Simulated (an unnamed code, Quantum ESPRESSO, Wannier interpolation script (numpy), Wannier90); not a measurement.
**CdTe: intrinsic spin Hall effect**

Wanted: a Wannier model of CdTe with spin–orbit coupling and its spin Hall conductivity.

Main program and level: unnamed code; PBE, plane waves, spinors with spin–orbit coupling; Wannier interpolation.

### 1. The structure

Symmetry: P6_3mc, No. 186, hexagonal system. Conventional cell: a = 4.633 Å, b = 4.633 Å, c = 7.602 Å, α = 90.00°, β = 90.00°, γ = 120.00°. Nearest to Cd lie 4 Te at 2.84 to 2.85 Å. Nearest to Te lie 4 Cd at 2.84 to 2.85 Å. Farther neighbours and most contacts between anions are not listed.

The cell is taken from the Materials Project. The cell comes from a database of computed structures and need not be a phase that has been made.

### 2. The state with spin–orbit coupling

Without spin–orbit coupling the spin Hall conductivity of a non-magnetic crystal vanishes, so the run uses two-component states. It also sets the energy scale for the windows of the Wannier step. A path through the zone is solved too, as a test for the model.

Contents of input.yaml:

```yaml
crystal:
  lattice:
    - [4.6332671542, 0.0, 0.0]
    - [-2.3166335771, 4.012527058, 0.0]
    - [0.0, 0.0, 7.60243218]
  atoms:
    - { symbol: Cd, position: [0.33333333, 0.66666667, 0.00036456] }
    - { symbol: Cd, position: [0.66666667, 0.33333333, 0.50036456] }
    - { symbol: Te, position: [0.33333333, 0.66666667, 0.37463544] }
    - { symbol: Te, position: [0.66666667, 0.33333333, 0.87463544] }
kpoints:
  mp_grid: { grid: [4, 4, 3] }
  band_path:
    path:
      - [0.0, 0.0, 0.0]
      - [0.5, 0.0, 0.0]
      - [0.3333333333, 0.3333333333, 0.0]
      - [0.0, 0.0, 0.0]
      - [0.0, 0.0, 0.5]
      - [0.5, 0.0, 0.5]
    npoints: 15
scf:
  occupations: { method: fermi_dirac, width: 0.05 }
  n_extra_bands: 6
  max_iter: 120
hamiltonian:
  xc: pbe
  pseudopotentials: { kind: nc_fr }
magnetization:
  noncollinear: true
  spin_orbit: true
basis:
  ecutwfc: 970.0
output:
  write_bands: true
  eigenvalues: true
checkpoint:
  write: ck
```

Run with:

```
$ dft run input.yaml --threads 4 --pin off --max-ram 9216MiB --backend cpu --events-out ev --progress --plain --runs-dir out
```

Numbers of over 12 decimals in the logs are rounded to 6 here.

What it wrote:

```text
Warning: basis.ecutwfc = 970 eV is below the records' recommended 1387.780699 eV, and the density's cutoff is lower with it unless basis.ecutrho_ratio is high enough to keep the records' density cutoff: compare with a run at a higher cutoff
scf.n_extra_bands = 6 over 72 filled bands (N_el = 72.0): the run solves 78 bands
Engine: dft, aarch64-unknown-linux-gnu
Pseudopotentials: kind: nc_fr
Pseudopotential: Cd, nc_fr, valence charge 20, recommended cutoff 1387.780699 eV (normal), Cd.nc_fr.paw (PseudoDojo's, or run here from an input of PseudoDojo's: the run reads no file of this project's for it)
Pseudopotential: Te, nc_fr, valence charge 16, recommended cutoff 1088.45545 eV (normal), Te.nc_fr.paw (PseudoDojo's, or run here from an input of PseudoDojo's: the run reads no file of this project's for it)
Functional definition: PBE
  parameter kappa = 0.804
  parameter beta = 0.066725
  exchange = pbe_x(kappa = kappa, mu = beta*pi^2/3)
  correlation = pbe_c(beta = beta)
non-collinear run that drives no moment, with spin-orbit: no starting moment large enough to seed its density (crystal.atoms[].spin), no starting occupations that ask for one, no magnetisation constraint and no magnetic field, so the semilocal B_xc is pinned to zero
Crystal: 4 atoms, lattice volume = 141.338 Å³
Basis set: ecut = 970 eV, 9717 PW (Γ)
Bands: 78, of which v1, the nominal top of the filled ones, is band 72 counted from 1 (71 counted from 0)
Symmetry: 12 space group operations + 12 with time reversal
Magnetic group: BNS 186.204 (UNI 1434), of the structure as read, at distance tolerance 5.2e-5 Å
k-points: 8 of 48 (time reversal used)
Projection manifold: j_resolved (fully-relativistic pseudo-atomic orbitals)
Non-local potential: Cd, projectors of the file, l = 0: 2, l = 1: 4, l = 2: 4
Non-local potential: Te, projectors of the file, l = 0: 2, l = 1: 4, l = 2: 4, l = 3: 4
Initial density: superposition of atomic densities (chi_scale 0.1, normalization cell, long waves kept (reshape's long-wave potential 0.00 eV rms))
Initial wavefunctions: pseudopotential atomic-orbital guess
Functional: x = pbe(κ = 0.804, μ = 0.219515), c = pbe(β = 0.066725)
SCF iter   1: F=—  HF=-15241.247399 eV  |F-HF|=—  |Δ(HF+E_count)|=         —  Δρ=2.80e-2  dr2=5.87e-1  dr2_m=0.00e0 (ungated)  ethr=3.10e-3  |M|=0.00e0 ∫|m|=0.00e0 μB  |m|>n=0.0e0 m-floor=0.0e0 τ_xc=0.0e0  β_m=0.30  ⟨swp⟩=9.5  Hψ=3426  notcnv=0
preconditioner: auto → Resta (q_TF=auto, 2.438 Å⁻¹)  ε∞=4.7  [insulator: Δε(μ)=0.398 eV  Ē_g=9.715 eV  σ=0.050 eV  W_gap=0.96  n_scr=34 (ndim 8)  ℏωp=18.7 eV  f_vac=0.167  D(μ)=0.04/eV (n_scr^D=0)  ε∞_Penn≈4.7]
spin=Noncollinear: Resta preconditioning applied to the charge; magnetization (m_x, m_y, m_z) channels mix plain (no charge-response kernel on spin).
SCF iter   2: F=—  HF=-15241.155551 eV  |F-HF|=—  |Δ(HF+E_count)|=   9.18e-2  Δρ=1.83e-2  dr2=2.64e-1  dr2_m=0.00e0 (ungated)  ethr=8.15e-4  |M|=0.00e0 ∫|m|=0.00e0 μB  |m|>n=0.0e0 m-floor=0.0e0 τ_xc=0.0e0  β_m=0.58  ⟨swp⟩=2.8  Hψ=1248  notcnv=0
SCF iter   3: F=—  HF=-15241.105469 eV  |F-HF|=—  |Δ(HF+E_count)|=   5.01e-2  Δρ=3.73e-3  dr2=1.75e-2  dr2_m=0.00e0 (ungated)  ethr=3.67e-4  |M|=0.00e0 ∫|m|=0.00e0 μB  |m|>n=0.0e0 m-floor=0.0e0 τ_xc=0.0e0  β_m=0.69  ⟨swp⟩=2.0  Hψ=1105  notcnv=0  defer=12
SCF iter   4: F=—  HF=-15241.106339 eV  |F-HF|=—  |Δ(HF+E_count)|=   8.70e-4  Δρ=9.27e-4  dr2=1.80e-3  dr2_m=0.00e0 (ungated)  ethr=2.42e-5  |M|=0.00e0 ∫|m|=0.00e0 μB  |m|>n=0.0e0 m-floor=0.0e0 τ_xc=0.0e0  β_m=0.84  ⟨swp⟩=2.1  Hψ=1153  notcnv=0  defer=12
SCF iter   5: F=—  HF=-15241.107581 eV  |F-HF|=—  |Δ(HF+E_count)|=   1.24e-3  Δρ=3.17e-4  dr2=1.99e-4  dr2_m=0.00e0 (ungated)  ethr=2.50e-6  |M|=0.00e0 ∫|m|=0.00e0 μB  |m|>n=0.0e0 m-floor=0.0e0 τ_xc=0.0e0  β_m=0.92  ⟨swp⟩=2.0  Hψ=902  notcnv=0  defer=12
SCF iter   6: F=—  HF=-15241.107985 eV  |F-HF|=—  |Δ(HF+E_count)|=   4.04e-4  Δρ=1.37e-4  dr2=1.64e-5  dr2_m=0.00e0 (ungated)  ethr=2.76e-7  |M|=0.00e0 ∫|m|=0.00e0 μB  |m|>n=0.0e0 m-floor=0.0e0 τ_xc=0.0e0  β_m=0.94  ⟨swp⟩=2.0  Hψ=1188  notcnv=0  defer=12
SCF iter   7: F=—  HF=-15241.108419 eV  |F-HF|=—  |Δ(HF+E_count)|=   4.35e-4  Δρ=2.94e-5  dr2=9.04e-7  dr2_m=0.00e0 (ungated)  ethr=2.27e-8  |M|=0.00e0 ∫|m|=0.00e0 μB  |m|>n=0.0e0 m-floor=0.0e0 τ_xc=0.0e0  β_m=0.97  ⟨swp⟩=2.4  Hψ=1231  notcnv=0  defer=12
SCF iter   8: F=—  HF=-15241.108423 eV  |F-HF|=—  |Δ(HF+E_count)|=   3.40e-6  Δρ=1.56e-5  dr2=2.21e-7  dr2_m=0.00e0 (ungated)  ethr=1.39e-10  |M|=0.00e0 ∫|m|=0.00e0 μB  |m|>n=0.0e0 m-floor=0.0e0 τ_xc=0.0e0  β_m=0.87  ⟨swp⟩=9.4  Hψ=3013  notcnv=0
SCF iter   9: F=-15241.108423 eV  HF=-15241.108423 eV  |F-HF|=2.87e-8  |Δ(HF+E_count)|=   1.30e-7  Δρ=5.09e-6  dr2=2.23e-8  dr2_m=0.00e0 (ungated)  ethr=1.39e-10  |M|=0.00e0 ∫|m|=0.00e0 μB  |m|>n=0.0e0 m-floor=0.0e0 τ_xc=0.0e0  ⟨swp⟩=4.0  Hψ=1898  notcnv=0
SCF 1 converged in 9 iterations: F = -15241.108423 eV  dr2 = 2.23e-8
NSCF: frozen V_eff on 76 k-points
SCF converged after 9 iterations
Magnetization: |M| = 0.0000 μB,  M = (+0.0000, +0.0000, +0.0000) μB
Absolute magnetization: 0.0000 μB (∫|m|)
  site 0: m = (+0.0000, +0.0000, +0.0000) μB, |m| = 0.0000 μB  (R = 1.17 Å)
  site 1: m = (+0.0000, +0.0000, +0.0000) μB, |m| = 0.0000 μB  (R = 1.17 Å)
  site 2: m = (+0.0000, +0.0000, +0.0000) μB, |m| = 0.0000 μB  (R = 1.17 Å)
  site 3: m = (+0.0000, +0.0000, +0.0000) μB, |m| = 0.0000 μB  (R = 1.17 Å)
Free energy (F): -15241.108423 eV
Harris-Foulkes:  -15241.108423 eV  (|F-HF|=2.87e-8)
Internal energy: -15241.108026 eV  (E = F + TS)
E sigma→0 (E₀):  -15241.108224 eV
Entropy (-TS):   -0.000397 eV (-0.099 meV/atom)
Fermi energy:    7.649967 eV
--- Per-component energies (eV) ---
  E_band       = -1598.723326
  E_kinetic    = 6435.557531
  E_local      = -15180.318664  (includes V_loc(G=0)·N_el)
  E_nonlocal   = -1368.692206
  E_hartree    = 5240.516497
  E_xc         = -2653.585653
  E_vxc        = -1966.310879  (∫ρ·V_xc dr)
  E_ewald      = -7714.585530
  E_smearing   = -0.000397  (= −TS)
  E_closure    = 0.000000  (closes the sum)
  Σ components = -15241.108423   (vs F -15241.108423, Δ=0.00e0)
--- Band table (eV; the first three rows and the last of 8) ---
  k-point 0: bands = [... 68 lower, 7.3828, 7.3828, 7.4320, 7.4320, 7.8507, 7.8507, 8.7764, 8.7764, ... 2 higher]
  k-point 1: bands = [... 68 lower, 6.8355, 6.8355, 7.2178, 7.2178, 8.9769, 8.9769, 9.0568, 9.0568, ... 2 higher]
  k-point 2: bands = [... 68 lower, 6.4204, 6.4799, 6.9338, 6.9511, 9.3979, 9.4892, 9.7865, 9.9194, ... 2 higher]
  k-point 7: bands = [... 68 lower, 5.5188, 5.5962, 6.1923, 6.1970, 9.9124, 9.9746, 10.4842, 10.6133, ... 2 higher]
```

Run time: 1.9 min. Hardware: 4 threads of Arm Neoverse V2, shared host; peak memory 3.5 GiB.

The column dr2 measures how far the density is from self-consistency, as an energy; F and HF (Harris–Foulkes) agree once it is small.

Read from the output:

```yaml
fermi_energy: 7.650 eV
gap_the_smaller_of_mesh_and_path: 0.419 eV
```

The run, held to time reversal, converged; its Fermi energy lies at 7.65 eV on this program's zero.

The cutoff lies under the one recommended for these potentials, to save time; total energies need not be converged at it.

### 3. The Wannier set

The dense sums are done on a tight-binding model made from this coarse mesh. The frozen window covers the Fermi energy, where the model has to be best; the outer window reaches high to give the trial orbitals states to project on.

Trial orbitals: Cd 5s, Cd 4d, Te 5s and Te 5p (40 spinor functions). The windows are counted from the Fermi energy of the run before: outer to 10.0 eV above it, frozen to 0.8 eV.

input.yaml, the sections that differ from step 2:

```yaml
kpoints:
  mp_grid: { grid: [4, 4, 3] }
checkpoint:
  read: ck
  post_process_only: true
output:
  wannier:
    kmesh: [3, 3, 3]
    projections:
      - { species: Cd, l: s, shell: 5 }
      - { species: Cd, l: d, shell: 4 }
      - { species: Te, l: s, shell: 5 }
      - { species: Te, l: p, shell: 5 }
    seedname: w
    disentanglement:
      window: [-3.96, 17.64]
      frozen_window: [-3.96, 8.43]
      conv_tol: 1.0e-07
      mix: 1.0
    minimise: true
    conv_tol: 1.0e-05
    max_iter: 1500
    write_tb: true
# crystal, scf, hamiltonian, magnetization, basis: as in step 2
```

What it wrote:

```text
[...]
Crystal: 4 atoms, lattice volume = 141.338 Å³
Basis set: ecut = 970 eV, 9717 PW (Γ)
Bands: 78, of which v1, the nominal top of the filled ones, is band 72 counted from 1 (71 counted from 0)
Symmetry: 12 space group operations + 12 with time reversal
[...]
k-points: 8 of 48 (time reversal used)
Projection manifold: j_resolved (fully-relativistic pseudo-atomic orbitals)
[...]
Stability of the state it starts from, as read at its close in the noncollinear treatment: not read negative (Ritz values of 1 − χ₀K, real part plus size of imaginary part, from 0.88 to 0.97, by its mixing steps under the symmetry group of the SCF that read it)
[...]
NSCF: frozen V_eff on 8 k-points
SCF 1: post-processed at a frozen density
[...]
WARN: eigensolver did not converge (k=0): 5 band(s) unlocked after 20 sweeps at ethr=4.36e-12 eV (storage-precision floor; scheduled 1.00e-12 eV) (lowest unlocked band 76, counted from 0; max residual 1.78e-3 eV among the unlocked bands, 1.78e-3 eV over every band; other slots of this pass that fall short are told together in one closing line; warning suppressed until the next SCF loop or pass starts)
WARN: eigensolver did not converge in 2 slots of this pass, the one above among them; of largest residual over every band (k=0): 5 band(s) unlocked (lowest unlocked band 76, counted from 0; max residual 1.78e-3 eV among the unlocked bands, 1.78e-3 eV over every band); of lowest unlocked band (k=0): band 76
the Wannier pass solved 9 of the 27 points of its mesh, and has the states at the others by symmetry: states obtained by the crystal's operations at points that were solved too leave a residual of 8.40e-13 eV (read by the count's bands and the next), within 5.56e-6 eV
[...]
post-processed at a frozen density (a non-self-consistent diagonalisation pass)
Frozen density: held to its close (this run's Kohn–Sham map moves it by 0.997 times the closing residual that it is held to, a close tighter than 2.5e-8 e/Å³ being held as that figure; up to 4 times is held)
Magnetization: |M| = 0.0000 μB,  M = (+0.0000, +0.0000, +0.0000) μB
Absolute magnetization: 0.0000 μB (∫|m|)
  site 0: m = (+0.0000, +0.0000, +0.0000) μB, |m| = 0.0000 μB  (R = 1.17 Å)
  site 1: m = (+0.0000, +0.0000, +0.0000) μB, |m| = 0.0000 μB  (R = 1.17 Å)
  site 2: m = (+0.0000, +0.0000, +0.0000) μB, |m| = 0.0000 μB  (R = 1.17 Å)
  site 3: m = (+0.0000, +0.0000, +0.0000) μB, |m| = 0.0000 μB  (R = 1.17 Å)
Free energy (F): -15241.108423 eV
[...]
Internal energy: -15241.108026 eV  (E = F + TS)
E sigma→0 (E₀):  -15241.108224 eV
Entropy (-TS):   -0.000397 eV (-0.099 meV/atom)
Fermi energy:    7.649967 eV
[...]
--- Band table (eV; the first three rows and the last of 8) ---
  k-point 0: bands = [... 68 lower, 7.3828, 7.3828, 7.4320, 7.4320, 7.8507, 7.8507, 8.7764, 8.7764, ... 2 higher]
  k-point 1: bands = [... 68 lower, 6.8355, 6.8355, 7.2178, 7.2178, 8.9769, 8.9769, 9.0568, 9.0568, ... 2 higher]
  k-point 2: bands = [... 68 lower, 6.4204, 6.4799, 6.9338, 6.9511, 9.3979, 9.4892, 9.7865, 9.9194, ... 2 higher]
  k-point 7: bands = [... 68 lower, 5.5188, 5.5962, 6.1923, 6.1970, 9.9124, 9.9746, 10.4842, 10.6133, ... 2 higher]
Wannier search: line search 1 of at most 1500: gauge-dependent spread (as the search counts it) 13.2107492 Å², largest recent change 2.0e0 Å² and fall left 2.9e-2 Å² against conv_tol 1.0e-5 Å², 0 stops escaped
WARN: <dir> 1036 periodic images of 988 elements of H(R) lie 4.88e-4 to 1.95e-3 Å beyond their element's nearest image, near the 9.77e-4 Å window within which an element is shared among its images; whether they share it moves the interpolated H(k) by 1.5e-2 eV (Frobenius norm, root mean square over the Brillouin zone); at the model's own mesh points H(k) does not change
```

Wall time 85 s (4 threads); peak memory 2.2 GiB.

Read from the output:

```
gauge-invariant spread                         : 45.52 Å²
total spread                                   : 53.10 Å²
line searches of the spread                    : 63
subspace iterations                            : 218
mean miss of frozen states between mesh points : 0.007412 eV
```

The run warns that some states missed the solver's threshold; the test on the path below shows whether that reached the model.

### 4. Sums over the zone

Now the model is summed over the zone. Several meshes show the convergence; the finer ones use the symmetry of the state to skip equivalent points.

A script picks the subspace from the projections, lowers the spread by a short descent, and takes spin and orbital operators from the orthonormalised projections. Pairs of states closer than 0.02 eV are damped in the spin and orbital sums (the key broadening serves the optics alone). Meshes are rounded to multiples of the Wannier mesh, and the results are averaged over the point group, which imposes its zeros and equalities. The tops of the windows are set anew from the energies on the Wannier mesh. 

Contents of berry.in:

```
seed = w
model = projections
fermi_energy = 7.64134
temperature = 100
threads = 4
meshes = 21 21 21  42 42 42  63 63 63
reduce_mesh = true
outer_window = -3.96 16.40
frozen_window = -3.96 8.68
subspace_iterations = 15
spread_steps = 150
start = atomic
broadening = 0.05
plane = -0.5 -0.0 -0.5  1 0 0  0 0 1
plane_points = 61
bands_file = bands.tsv
path = 0 0 0  0.5 -0 0  0.33333333 0.33333333 0  0 0 0  0 0 0.5  0.5 -0 0.5
check_window = 1.24
```

Run with:

```
$ python berry.py berry.in
```

What it wrote:

```text
Wannier interpolation of Berry-phase quantities

 bands 102, functions 40, k-points 27 (3 3 3), neighbours 8
 states in the outer window: 56 to 62; frozen: 36 to 38
 subspace: Omega_I = 45.3777 A^2 after 15 iterations; least singular value of the projections 5.35e-01; spread descent 82 steps; share on the trial orbitals 0.9913
 total spread 53.2990 A^2
   n      centre (A)                     spread (A^2)
   1    0.0000    2.6735   -0.0515     2.5422
   2    0.0000    2.6735   -0.0515     2.5422
   3    2.3166    1.3390    3.7497     2.5422
   4    2.3166    1.3390    3.7497     2.5422
   5    0.0000    2.6749   -0.0233     0.6235
   6    0.0000    2.6749   -0.0233     0.6235
[...]
sums are averaged over 24 operations of the point group (12 with time reversal)

 bands on the path within 1.24 eV of the Fermi level: miss against the run's own, r.m.s. 124.5 meV, largest 854 meV (569 levels)
 model ready after 5 s

 anomalous Hall conductivity at the Fermi level (S/cm)
   mesh            T = 0: yz          zx          xy    |  T: yz          zx          xy       seconds   points summed
   21   21   21          0.0         0.0         0.0  |         0.0         0.0         0.0       7.3      9261
   42   42   42          0.0         0.0         0.0  |         0.0         0.0         0.0       4.2      5184
   63   63   63          0.0         0.0         0.0  |         0.0         0.0         0.0      11.4     14256
 mesh 21 21 21: spin Hall z:xy x:yz y:zx     -12.2     -15.0     -15.3; orbital     -68.6     -87.1     -95.5; Nernst   0.000   0.000   0.000
 mesh 42 42 42: spin Hall z:xy x:yz y:zx     -12.4     -15.0     -15.5; orbital     -69.0     -87.1     -96.5; Nernst   0.000   0.000   0.000
 mesh 63 63 63: spin Hall z:xy x:yz y:zx     -12.4     -15.1     -15.5; orbital     -69.0     -87.1     -96.5; Nernst   0.000   0.000   0.000
 largest part removed by the averaging on the shifted mesh 21 21 21 (noise of model and mesh): ahc 0, shc 0, ohc 2

 at the Fermi level, T = 100 K: states below 36.000, density of states 0.000 /eV a cell
[...]
plasma energies xx yy zz (eV):    0.000    0.000    0.000
[...]
spin Hall conductivity ((hbar/e) S/cm); rows current, columns field
   x         0.0        0.0        0.0
             0.0        0.0      -15.1
             0.0       15.5        0.0
   y         0.0        0.0       15.1
             0.0        0.0        0.0
           -15.5        0.0        0.0
   z         0.0      -12.4        0.0
            12.4        0.0        0.0
             0.0        0.0        0.0
 orbital (atom-centred) Hall conductivity ((hbar/e) S/cm); rows current, columns field
   x         0.0        0.0        0.0
             0.0        0.0      -87.1
             0.0       96.5        0.0
   y         0.0        0.0       87.1
             0.0        0.0        0.0
           -96.5        0.0        0.0
   z         0.0      -69.0        0.0
            69.0        0.0        0.0
             0.0        0.0        0.0
[...]
curvature map on 61 x 61 points: largest |Omega| x y z (A^2)       23.5       39.7        2.3

 done after 33 s
```

It took 33 s on 4 threads; peak memory 0.23 GiB; 1.7 min of CPU time.

The model misses the run's bands near the Fermi energy by more than 50 meV r.m.s. or 400 meV, so its sums are not taken as properties.

Read from the output:

```
least singular value of the projections            : 0.5354
miss along the path near the Fermi energy, r.m.s.  : 0.1245 eV
miss along the path near the Fermi energy, largest : 0.8536 eV
```

(Continued in part 2 of 2.)

[Logs and program files are shortened in this print: banners, set-up blocks, solver, clock and traceback lines can be left out without a mark of their own.]

[Logs are printed without paths, hosts, clocks, repeated set-up lines and the standing remarks that a program may print on its own settings, such as how far it seeks lower states.]

[Hosts, paths, dates, database ids (printed as entryN), source tags and the programs' standing remarks are cut or masked in the printed files.]

[Where a cell is said to come from a database of computed structures, the database is the Materials Project.]

[Lattice constants of own cells that a recipe calls measured were typed without a cited source.]

[This study's Quantum ESPRESSO runs used version 7.5.]
